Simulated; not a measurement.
## V3Se4: which magnetic order is lowest: cost of one run

PBEsol with U = 1.92 eV on V d; plane-wave spin-polarised DFT, collinear, default PAW files, self-consistent single point. The cell holds 14 atoms.

To compare like with like, the orbital state of the lowest run so far is carried over.

The cell is doubled to 14 atoms to hold this order.

input.yaml reads:

```yaml
crystal:
  lattice:
    - [13.247, -3.463, 0.0]
    - [13.247, 0.0, 0.0]
    - [-2.7381307156, 0.0, 5.5670689042]
  atoms:
    - { symbol: V, position: [0.0, 0.0, 0.0], spin: 2.0 }
    - { symbol: V, position: [0.5, 0.0, 0.0], spin: -2.0 }
    - { symbol: V, position: [0.0, 0.2558, 0.307], spin: 2.0 }
[... 5 atom lines left out ...]
    - { symbol: Se, position: [0.0, 0.3614, 0.0249] }
    - { symbol: Se, position: [0.5, 0.3614, 0.0249] }
    - { symbol: Se, position: [0.0, 0.109, 0.4503] }
    - { symbol: Se, position: [0.5, 0.109, 0.4503] }
    - { symbol: Se, position: [0.0, 0.891, 0.5497] }
    - { symbol: Se, position: [0.5, 0.891, 0.5497] }
magnetization:
  spin_polarized: true
kpoints:
  mp_grid: { grid: [5, 10, 6] }
hamiltonian:
  xc: pbesol
  hubbard:
    occupation_matrices:
      a0_more:
        matrix:
          - [0.3586, 0.0591, 0.0, -0.0095, 0.0]
          - [0.0591, 0.7729, 0.0, 0.1524, 0.0]
          - [0.0, 0.0, 0.9377, 0.0, -0.0787]
          - [-0.0095, 0.1524, 0.0, 0.6876, 0.0]
          - [0.0, 0.0, -0.0787, 0.0, 0.3661]
      a0_less:
        matrix:
          - [0.2249, -0.0234, 0.0, -0.0057, 0.0]
          - [-0.0234, 0.1038, 0.0, -0.0365, 0.0]
          - [0.0, 0.0, 0.0492, 0.0, 0.0147]
          - [-0.0057, -0.0365, 0.0, 0.0885, 0.0]
          - [0.0, 0.0, 0.0147, 0.0, 0.2308]
      a1_more:
        matrix:
          - [0.8667, 0.0585, 0.0, 0.0003, 0.0]
          - [0.0585, 0.4238, 0.0, -0.0294, 0.0]
          - [0.0, 0.0, 0.5015, 0.0, 0.2016]
          - [0.0003, -0.0294, 0.0, 0.3367, 0.0]
          - [0.0, 0.0, 0.2016, 0.0, 0.8076]
      a1_less:
        matrix:
          - [0.0973, 0.0025, 0.0, -0.0487, 0.0]
          - [0.0025, 0.2015, 0.0, 0.0139, 0.0]
          - [0.0, 0.0, 0.2224, 0.0, -0.0631]
          - [-0.0487, 0.0139, 0.0, 0.2089, 0.0]
          - [0.0, 0.0, -0.0631, 0.0, 0.1796]
      a2_more:
        matrix:
          - [0.7638, 0.1491, 0.0, -0.0765, 0.0]
          - [0.1491, 0.5308, 0.0, -0.1594, 0.0]
          - [0.0, 0.0, 0.4889, 0.0, 0.2296]
          - [-0.0765, -0.1594, 0.0, 0.4228, 0.0]
          - [0.0, 0.0, 0.2296, 0.0, 0.7739]
      a2_less:
        matrix:
          - [0.0844, -0.0141, 0.0, -0.0321, 0.0]
          - [-0.0141, 0.1964, 0.0, 0.0315, 0.0]
          - [0.0, 0.0, 0.2336, 0.0, -0.0709]
          - [-0.0321, 0.0315, 0.0, 0.1935, 0.0]
          - [0.0, 0.0, -0.0709, 0.0, 0.1658]
    sites:
      - { site: 0, l: d, u_eff: 1.92, starting_ns: [{ spin: up, occupation_matrix: a0_more }, { spin: down, occupation_matrix: a0_less }] }
      - { site: 1, l: d, u_eff: 1.92, starting_ns: [{ spin: up, occupation_matrix: a0_less }, { spin: down, occupation_matrix: a0_more }] }
      - { site: 2, l: d, u_eff: 1.92, starting_ns: [{ spin: up, occupation_matrix: a1_more }, { spin: down, occupation_matrix: a1_less }] }
      - { site: 3, l: d, u_eff: 1.92, starting_ns: [{ spin: up, occupation_matrix: a1_less }, { spin: down, occupation_matrix: a1_more }] }
      - { site: 4, l: d, u_eff: 1.92, starting_ns: [{ spin: up, occupation_matrix: a2_less }, { spin: down, occupation_matrix: a2_more }] }
      - { site: 5, l: d, u_eff: 1.92, starting_ns: [{ spin: up, occupation_matrix: a2_more }, { spin: down, occupation_matrix: a2_less }] }
    projectors: ortho-atomic
scf:
  occupations: { method: fermi_dirac, width: 0.1 }
  lower_state_search: "off"
checkpoint:
  write: ground.run
  compress: false
  write_wavefunctions: false
  write_every: 100000
```

Started as:

```bash
$ dft run input.yaml --threads 4 --pin off --max-ram 8192MiB --backend cpu --events-out ev --progress --plain --runs-dir out
```

The cutoff in use is 420 eV. For reference, a run of the same kind (7 atoms, 172 k-points, 66 bands, 2,499 plane waves and two spins; 23 SCF cycles) took 97 s and 2.4 GiB on the same hardware.

Q: Estimate wall time and peak memory on 4 threads of Arm Neoverse V2, shared host.

A cutoff of 420 eV is a sphere of radius 10.5 Å⁻¹, so a cell of 255 Å³ holds about V·G³/6π² = 4,991 plane waves. Symmetry cuts the 5×10×6 mesh from 300 to 96 points. The run has 96 k-points, 131 bands, 4,989 plane waves and two spins. Taking the work of a cycle as k-points × spins × bands × plane waves, that is 2.2 times the reference, or 3.6 min at the reference's 23 cycles. The run needed 25 SCF cycles, which makes it about 3.9 min. One copy of the wavefunctions takes 1.9 GiB at 16 bytes a coefficient, against 0.85 GiB in the reference; grids, projectors and work arrays come on top. Measured: about 4 min, with a peak of 4.5 GiB. The estimate holds within 25 %.

[Logs and program files are shortened in this print: banners, set-up blocks, solver, clock and traceback lines can be left out without a mark of their own.]

[Logs are printed without paths, hosts, clocks, repeated set-up lines and the standing remarks that a program may print on its own settings, such as how far it seeks lower states.]

[Hosts, paths, dates, database ids (printed as entryN), source tags and the programs' standing remarks are cut or masked in the printed files.]

[Where a cell is said to come from a database of computed structures, the database is the Materials Project.]
